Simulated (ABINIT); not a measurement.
## Tellurium (P3_121, 3 atoms a cell): G0W0 in ABINIT against the screening cutoff in the self-energy

Wanted: the cheapest screening cutoff in the self-energy that holds the gap of Tellurium (P3_121, 3 atoms a cell).

Calculated with ABINIT 10.8.3; PBE and many-body steps on it, plane waves.

The database entry behind the starting cell differs from later determinations by our own check (inner coordinate of an old entry), so it need not match the best structure at ambient conditions.

### 1. Starting point

The structure is trigonal, space group P3_121 (No. 152). The conventional cell has a = 4.454 Å, b = 4.454 Å, c = 5.924 Å, α = 90.00°, β = 90.00°, γ = 120.00°. Nearest to Te lie 2 Te at 2.86 Å.

The cell and positions come from the Crystallography Open Database and are kept as given unless a step says otherwise. Spin-orbit coupling is left out unless a step names it.

### 2. Screening, 3×3×2 mesh, 327 bands, screening to 217.7 eV

This step: ABINIT 10.8.3; RPA screening on PBE, plane waves, norm-conserving pseudopotentials.

The RPA dielectric matrix is built and inverted for each q.

run.abi reads:

```
acell 3*1.0 Angstrom
rprim 
  4.454000000025 -0.000000000006 0.000000000000
  -2.227000000008 3.857277148481 0.000000000000
  0.000000000000 0.000000000000 5.924000000000
ntypat 1
znucl 52
natom 3
typat 1 1 1
xred 
  0.269000000000 0.000000000000 0.333333333333
  0.000000000000 0.269000000000 0.666666666667
  0.731000000000 0.731000000000 -0.000000000000
pp_dirpath "pseudos"
pseudos "Te.upf"
ecut 34
ngkpt 3 3 2
nshiftk 1
shiftk 0 0 0
kptopt 1
chksymbreak 0
istwfk *1
occopt 1
irdwfk 1
optdriver 3
nband 327
ecuteps 8
inclvkb 2
awtr 1
symchi 1
indata_prefix "in"
outdata_prefix "out"
tmpdata_prefix "tmp"
```

On the command line:

```bash
> OMP_NUM_THREADS=1 mpirun -n 4 abinit run.abi > log
```

Log:

```text
.Version 10.8.3 of ABINIT. v10.8.2 released Aug 2026.

 Symmetries : space group P3_1 2 1 (#152); Bravais hP (primitive hexag.)
[... echo of the input left out ...]
== DATASET  1 ==================================================================
-   mpi_nproc: 4, omp_nthreads: 1 (-1 if OMP is not activated)

--- !DatasetInfo
iteration_state: {dtset: 1, }
dimensions: {natom: 3, nkpt: 6, mband: 327, nsppol: 1, nspinor: 1, nspden: 1, mpw: 6557, }
cutoff_energies: {ecut:  34.0, pawecutdg:  -1.0, }
electrons: {nelect:   4.80000000E+01, charge:   0.00000000E+00, occopt:   1.00000000E+00, tsmear:   1.00000000E-02, }

 SCREENING: Calculation of the susceptibility and dielectric matrices

 Based on a program developped by R.W. Godby, V. Olevano, G. Onida, and L. Reining.
 Incorporated in ABINIT by V. Olevano, G.-M. Rignanese, and M. Torrent.
.Using double precision arithmetic ; gwpc =  8

[... cell and pseudopotentials left out ...]
--------------------------------------------------------------------------------

 ==== K-mesh for the wavefunctions ====
 Number of points in the irreducible wedge :     6
[... list of points left out ...]
 Together with  6 symmetry operations and time-reversal symmetry
 yields    18 points in the full Brillouin Zone.

 ==== Q-mesh for the screening function ====
 Number of points in the irreducible wedge :     6
[... list of points left out ...]
 Together with  6 symmetry operations and time-reversal symmetry
 yields    18 points in the full Brillouin Zone.

 setmesh: FFT mesh size selected  =    30x   30x   45
          total number of points  =        40500

 vcoul_init : cutoff-mode = AUXILIARY_FUNCTION
 q-points for optical limit:   1
     1)      0.000010    0.000020    0.000030

- screening: taking advantage of time-reversal symmetry
- Maximum band index for partially occupied states nbvw = 24
- Remaining bands to be divided among processors   nbcw = 303
- Number of bands treated by each node ~75

 Number of electrons calculated from density =   48.0000; Expected =   48.0000
 average of density, n =  0.069887
 r_s =    1.5060
 omega_plasma =   25.5009 [eV]

 calculating chi0 at frequencies [eV] :
  1    0.000000E+00    0.000000E+00
  2    0.000000E+00    2.550086E+01

--------------------------------------------------------------------------------
  q-point number  1        q = ( 0.000000, 0.000000, 0.000000) [r.l.u.]
--------------------------------------------------------------------------------
[... chi0 elements left out ...]
 For q-point:  0.000010 0.000020 0.000030
  dielectric constant =   1.65969E+03
  dielectric constant without local fields =   2.09902E+03

  Average fulfillment of the sum rule on Im[epsilon] for q-point    1 :    110.48  [%]
[... wings left out ...]
  q-point number  2        q = ( 0.333333, 0.000000, 0.000000) [r.l.u.]
--------------------------------------------------------------------------------
[... chi0 elements left out ...]
  Average fulfillment of the sum rule on Im[epsilon] for q-point    2 :    121.43  [%]

 [... 4 further q-points ...]
```

Elapsed: 4.1 min, on 4 MPI ranks of Arm Neoverse V1, shared host; peak memory 2.1 GiB.

Numbers from this step:

| Quantity | Value |
| --- | --- |
| ε∞ with local fields, on this mesh, along the program's q direction | 1660 |
| the same without local fields | 2099 |
| plasma frequency | 25.50 eV |
| plane waves in the screening matrix | 747 |

Local fields lower ε∞ by 21 %. The value itself is an artefact of the mesh, where one narrow direct gap carries too much weight.

### 3. 0.8 Ha

This step: G0W0 on PBE, plane waves, norm-conserving pseudopotentials.

run.abi, as its differences from that of step 2:

```diff
@@ -24,8 +24,17 @@
 irdwfk 1
-optdriver 3
+optdriver 4
 nband 327
-ecuteps 8
-inclvkb 2
-awtr 1
-symchi 1
+gwcalctyp 0
+ecutsigx 34
+symsigma 1
+nkptgw 2
+kptgw 
+  0.3333333333 0.3333333333 0.5000000000
+  0.0000000000 0.0000000000 0.0000000000
+bdgw 
+  23 27
+  22 26
+ecuteps 0.8
+irdscr 1
+ppmodel 1
 indata_prefix "in"
```

Log:

```text
.Version 10.8.3 of ABINIT. v10.8.2 released Aug 2026.

 Symmetries : space group P3_1 2 1 (#152); Bravais hP (primitive hexag.)
[... echo of the input left out ...]
== DATASET  1 ==================================================================
-   mpi_nproc: 4, omp_nthreads: 1 (-1 if OMP is not activated)

--- !DatasetInfo
iteration_state: {dtset: 1, }
dimensions: {natom: 3, nkpt: 6, mband: 327, nsppol: 1, nspinor: 1, nspden: 1, mpw: 6557, }
cutoff_energies: {ecut:  34.0, pawecutdg:  -1.0, }
electrons: {nelect:   4.80000000E+01, charge:   0.00000000E+00, occopt:   1.00000000E+00, tsmear:   1.00000000E-02, }

 SIGMA: Calculation of the GW corrections

 Based on a program developped by R.W. Godby, V. Olevano, G. Onida, and L. Reining.
 Incorporated in ABINIT by V. Olevano, G.-M. Rignanese, and M. Torrent.
.Using double precision arithmetic ; gwpc =  8

[... cell and pseudopotentials left out ...]
--------------------------------------------------------------------------------

 ==== K-mesh for the wavefunctions ====
 Number of points in the irreducible wedge :     6
[... list of points left out ...]
 Together with  6 symmetry operations and time-reversal symmetry
 yields    18 points in the full Brillouin Zone.

 ==== Q-mesh for screening function ====
 Number of points in the irreducible wedge :     6
[... list of points left out ...]
 Together with  6 symmetry operations and time-reversal symmetry
 yields    18 points in the full Brillouin Zone.

 vcoul_init : cutoff-mode = AUXILIARY_FUNCTION
 q-points for optical limit:   1
     1)      0.000010    0.000020    0.000030
 setmesh: FFT mesh size selected  =    40x   40x   60
          total number of points  =        96000

 Number of electrons calculated from density =   48.0000; Expected =   48.0000
 average of density, n =  0.069887
 r_s =    1.5060
 omega_plasma =   25.5009 [eV]

 === KS Band Gaps ===
  >>>> For spin  1
   Minimum direct gap =   0.1738 [eV], located at k-point      :   0.3333  0.3333  0.5000
   Fundamental gap    =   0.1738 [eV], Top of valence bands at :   0.3333  0.3333  0.5000
                                       Bottom of conduction at :   0.3333  0.3333  0.5000
 SIGMA fundamental parameters:
 PLASMON POLE MODEL  1
 number of plane-waves for SigmaX                 6557
 number of plane-waves for SigmaC and W             23
 number of plane-waves for wavefunctions          6557
 number of bands                                   327
 number of independent spin polarizations            1
 number of spinorial components                      1
 number of k-points in IBZ                           6
 number of q-points in IBZ                           6
 number of symmetry operations                       6
 number of k-points in BZ                           18
 number of q-points in BZ                           18
 number of frequencies for dSigma/dE                 9
 frequency step for dSigma/dE [eV]                0.25
 number of omega for Sigma on real axis              0
 max omega for Sigma on real axis  [eV]           0.00
 zcut for avoiding poles [eV]                     0.10

 EPSILON^-1 parameters (SCR file):
 dimension of the eps^-1 matrix on file            747
 dimension of the eps^-1 matrix used                23
 number of plane-waves for wavefunctions          6557
 number of bands                                   327
 number of q-points in IBZ                           6
 number of frequencies                               2
 number of real frequencies                          1
 number of imag frequencies                          1

 matrix elements of self-energy operator (all in [eV])

 Perturbative Calculation

--- !SelfEnergy_ee
iteration_state: {dtset: 1, }
kpoint     : [   0.333,    0.333,    0.500, ]
spin       : 1
KS_gap     :    0.174
QP_gap     :    0.375
Delta_QP_KS:    0.201
data: !SigmaeeData |
     Band     E0 <VxcDFT>   SigX SigC(E0)      Z dSigC/dE  Sig(E)    E-E0       E
       23   4.683 -12.381 -14.438   1.698   0.807  -0.239 -12.670  -0.289   4.394
       24   4.683 -12.381 -14.438   1.698   0.807  -0.239 -12.670  -0.289   4.394
       25   4.857 -11.885  -9.305  -2.688   0.807  -0.239 -11.972  -0.088   4.769
       26   6.003 -11.851  -9.094  -2.828   0.806  -0.241 -11.908  -0.057   5.946
       27   6.003 -11.851  -9.094  -2.828   0.806  -0.241 -11.908  -0.057   5.946

--- !SelfEnergy_ee
iteration_state: {dtset: 1, }
kpoint     : [   0.000,    0.000,    0.000, ]
spin       : 1
KS_gap     :    1.861
QP_gap     :    2.106
Delta_QP_KS:    0.245
data: !SigmaeeData |
     Band     E0 <VxcDFT>   SigX SigC(E0)      Z dSigC/dE  Sig(E)    E-E0       E
       22   3.007 -11.477 -14.257   2.346   0.797  -0.255 -11.823  -0.346   2.661
       23   3.007 -11.477 -14.257   2.346   0.797  -0.255 -11.823  -0.346   2.661
       24   3.836 -11.708 -14.430   2.264   0.800  -0.249 -12.075  -0.367   3.469
       25   5.696 -12.128  -9.580  -2.698   0.804  -0.244 -12.249  -0.122   5.574
       26   5.696 -12.128  -9.580  -2.698   0.804  -0.244 -12.249  -0.122   5.574

== END DATASET(S) ==============================================================
================================================================================

 -outvars: echo values of variables after computation  --------
           etotal      0.0000000000E+00
            nband         327
             nkpt           6
          spgroup         152
 [... the other variables as echoed above ...]

 Calculation completed.
```

Run time: 5 s. Hardware: 4 MPI ranks; peak memory 0.82 GiB; 20 s of CPU time.

This step gave:

- G0W0 gap on the points computed: 0.375 eV
- starting gap on the mesh: 0.1739 eV
- k of the valence top: 0.3333, 0.3333, 0.5
- k of the conduction bottom: 0.3333, 0.3333, 0.5
- Z at the valence top: 0.807
- Z at the conduction bottom: 0.807
- least direct G0W0 gap on the computed points: 0.375 eV

### 4. 1.6 Ha

run.abi, as its differences from that of step 3:

```diff
@@ -36,3 +36,3 @@
   22 26
-ecuteps 0.8
+ecuteps 1.6
 irdscr 1
```

Log:

```text
.Version 10.8.3 of ABINIT. v10.8.2 released Aug 2026.

 Symmetries : space group P3_1 2 1 (#152); Bravais hP (primitive hexag.)
[... echo of the input left out ...]
== DATASET  1 ==================================================================
-   mpi_nproc: 4, omp_nthreads: 1 (-1 if OMP is not activated)

--- !DatasetInfo
iteration_state: {dtset: 1, }
dimensions: {natom: 3, nkpt: 6, mband: 327, nsppol: 1, nspinor: 1, nspden: 1, mpw: 6557, }
cutoff_energies: {ecut:  34.0, pawecutdg:  -1.0, }
electrons: {nelect:   4.80000000E+01, charge:   0.00000000E+00, occopt:   1.00000000E+00, tsmear:   1.00000000E-02, }

 SIGMA: Calculation of the GW corrections

 Based on a program developped by R.W. Godby, V. Olevano, G. Onida, and L. Reining.
 Incorporated in ABINIT by V. Olevano, G.-M. Rignanese, and M. Torrent.
.Using double precision arithmetic ; gwpc =  8

[... cell and pseudopotentials left out ...]
--------------------------------------------------------------------------------

 ==== K-mesh for the wavefunctions ====
 Number of points in the irreducible wedge :     6
[... list of points left out ...]
 Together with  6 symmetry operations and time-reversal symmetry
 yields    18 points in the full Brillouin Zone.

 ==== Q-mesh for screening function ====
 Number of points in the irreducible wedge :     6
[... list of points left out ...]
 Together with  6 symmetry operations and time-reversal symmetry
 yields    18 points in the full Brillouin Zone.

 vcoul_init : cutoff-mode = AUXILIARY_FUNCTION
 q-points for optical limit:   1
     1)      0.000010    0.000020    0.000030
 setmesh: FFT mesh size selected  =    40x   40x   60
          total number of points  =        96000

 Number of electrons calculated from density =   48.0000; Expected =   48.0000
[...]
number of omega for Sigma on real axis              0
 max omega for Sigma on real axis  [eV]           0.00
 zcut for avoiding poles [eV]                     0.10

 EPSILON^-1 parameters (SCR file):
 dimension of the eps^-1 matrix on file            747
 dimension of the eps^-1 matrix used                61
 number of plane-waves for wavefunctions          6557
 number of bands                                   327
 number of q-points in IBZ                           6
 number of frequencies                               2
 number of real frequencies                          1
 number of imag frequencies                          1

 matrix elements of self-energy operator (all in [eV])

 Perturbative Calculation

--- !SelfEnergy_ee
iteration_state: {dtset: 1, }
kpoint     : [   0.333,    0.333,    0.500, ]
spin       : 1
KS_gap     :    0.174
QP_gap     :    0.389
Delta_QP_KS:    0.215
data: !SigmaeeData |
     Band     E0 <VxcDFT>   SigX SigC(E0)      Z dSigC/dE  Sig(E)    E-E0       E
       23   4.683 -12.381 -14.438   1.474   0.795  -0.258 -12.844  -0.463   4.221
       24   4.683 -12.381 -14.438   1.474   0.795  -0.258 -12.844  -0.463   4.221
       25   4.857 -11.885  -9.305  -2.891   0.796  -0.257 -12.132  -0.247   4.610
[...]
--- !SelfEnergy_ee
iteration_state: {dtset: 1, }
kpoint     : [   0.000,    0.000,    0.000, ]
spin       : 1
KS_gap     :    1.861
QP_gap     :    2.113
Delta_QP_KS:    0.252
data: !SigmaeeData |
     Band     E0 <VxcDFT>   SigX SigC(E0)      Z dSigC/dE  Sig(E)    E-E0       E
[...]
25   5.696 -12.128  -9.580  -2.910   0.792  -0.263 -12.415  -0.287   5.409
       26   5.696 -12.128  -9.580  -2.910   0.792  -0.263 -12.415  -0.287   5.409

== END DATASET(S) ==============================================================
================================================================================

 -outvars: echo values of variables after computation  --------
           etotal      0.0000000000E+00
            nband         327
             nkpt           6
          spgroup         152
 [... the other variables as echoed above ...]

 Calculation completed.
```

It took 5.7 s on 4 MPI ranks; peak memory 0.83 GiB.

Numbers from this step:

- G0W0 gap on the points computed: 0.3890 eV
- starting gap on the mesh: 0.1739 eV
- k of the valence top: 0.3333, 0.3333, 0.5
- k of the conduction bottom: 0.3333, 0.3333, 0.5
- Z at the valence top: 0.795
- Z at the conduction bottom: 0.796
- least direct G0W0 gap on the computed points: 0.3890 eV

### 5. 2.8 Ha

The self-energy is evaluated for the states that the input lists, and the levels follow from it, in one-shot runs by the linearised quasiparticle equation.

run.abi, as its differences from that of step 4:

```diff
@@ -36,3 +36,3 @@
   22 26
-ecuteps 1.6
+ecuteps 2.8
 irdscr 1
```

Log:

```text
.Version 10.8.3 of ABINIT. v10.8.2 released Aug 2026.

 Symmetries : space group P3_1 2 1 (#152); Bravais hP (primitive hexag.)
[... echo of the input left out ...]
== DATASET  1 ==================================================================
-   mpi_nproc: 4, omp_nthreads: 1 (-1 if OMP is not activated)

--- !DatasetInfo
iteration_state: {dtset: 1, }
dimensions: {natom: 3, nkpt: 6, mband: 327, nsppol: 1, nspinor: 1, nspden: 1, mpw: 6557, }
cutoff_energies: {ecut:  34.0, pawecutdg:  -1.0, }
[...]
Band     E0 <VxcDFT>   SigX SigC(E0)      Z dSigC/dE  Sig(E)    E-E0       E
[...]
25   5.696 -12.128  -9.580  -3.133   0.784  -0.276 -12.586  -0.459   5.237
       26   5.696 -12.128  -9.580  -3.133   0.784  -0.276 -12.586  -0.459   5.237

== END DATASET(S) ==============================================================
================================================================================

 -outvars: echo values of variables after computation  --------
           etotal      0.0000000000E+00
            nband         327
             nkpt           6
          spgroup         152
 [... the other variables as echoed above ...]

 Calculation completed.
```

The job ended after 13 s (4 MPI ranks; peak memory 1.8 GiB).

Numbers from this step:

- G0W0 gap on the points computed: 0.4670 eV
- starting gap on the mesh: 0.1739 eV
- k of the valence top: 0.3333, 0.3333, 0.5
- k of the conduction bottom: 0.3333, 0.3333, 0.5
- least direct G0W0 gap on the computed points: 0.4670 eV

The gap on the mesh goes from 0.17 eV to 0.47 eV, a correction of +0.29 eV.

### 6. 4 Ha

run.abi, as its differences from that of step 5:

```diff
@@ -36,3 +36,3 @@
   22 26
-ecuteps 2.8
+ecuteps 4
 irdscr 1
```

Log:

```text
.Version 10.8.3 of ABINIT. v10.8.2 released Aug 2026.

 Symmetries : space group P3_1 2 1 (#152); Bravais hP (primitive hexag.)
[... echo of the input left out ...]
== DATASET  1 ==================================================================
-   mpi_nproc: 4, omp_nthreads: 1 (-1 if OMP is not activated)

--- !DatasetInfo
iteration_state: {dtset: 1, }
dimensions: {natom: 3, nkpt: 6, mband: 327, nsppol: 1, nspinor: 1, nspden: 1, mpw: 6557, }
cutoff_energies: {ecut:  34.0, pawecutdg:  -1.0, }
[...]
Band     E0 <VxcDFT>   SigX SigC(E0)      Z dSigC/dE  Sig(E)    E-E0       E
[...]
25   5.696 -12.128  -9.580  -3.229   0.782  -0.279 -12.661  -0.533   5.163
       26   5.696 -12.128  -9.580  -3.229   0.782  -0.279 -12.661  -0.533   5.163

== END DATASET(S) ==============================================================
================================================================================

 -outvars: echo values of variables after computation  --------
           etotal      0.0000000000E+00
            nband         327
             nkpt           6
          spgroup         152
 [... the other variables as echoed above ...]

 Calculation completed.
```

Run time: 22 s. Hardware: 4 MPI ranks; peak memory 1.6 GiB.

This step gave:

```
G0W0 gap on the points computed              : 0.4890 eV
starting gap on the mesh                     : 0.1739 eV
k of the valence top                         : 0.3333, 0.3333, 0.5
k of the conduction bottom                   : 0.3333, 0.3333, 0.5
least direct G0W0 gap on the computed points : 0.4890 eV
```

Against the run before, the gap moves by +0.022 eV.

(Continued in part 2 of 2.)

[Paths, hosts, dates, memory and timing lines, banners, echoed tables and standing remarks are left out of the program output.]

[Logs are printed without paths, hosts, clocks, repeated set-up lines and the standing remarks that a program may print on its own settings, such as how far it seeks lower states.]

[Runs of the session that timed out or met a known fault of the program may be left out.]

[Hosts, paths, dates, database ids (printed as entryN), source tags and the programs' standing remarks are cut or masked in the printed files.]

[G0W0 gaps are taken among the corrected bands and points alone; a level outside them can change the order at an edge.]

[Where the unnamed code stands beside ABINIT at settings called matched, ABINIT's density can come from a denser mesh and the files from another edition; pairs whose starting gaps differed by over 0.03 eV were left out, so agreement reads better than it is.]
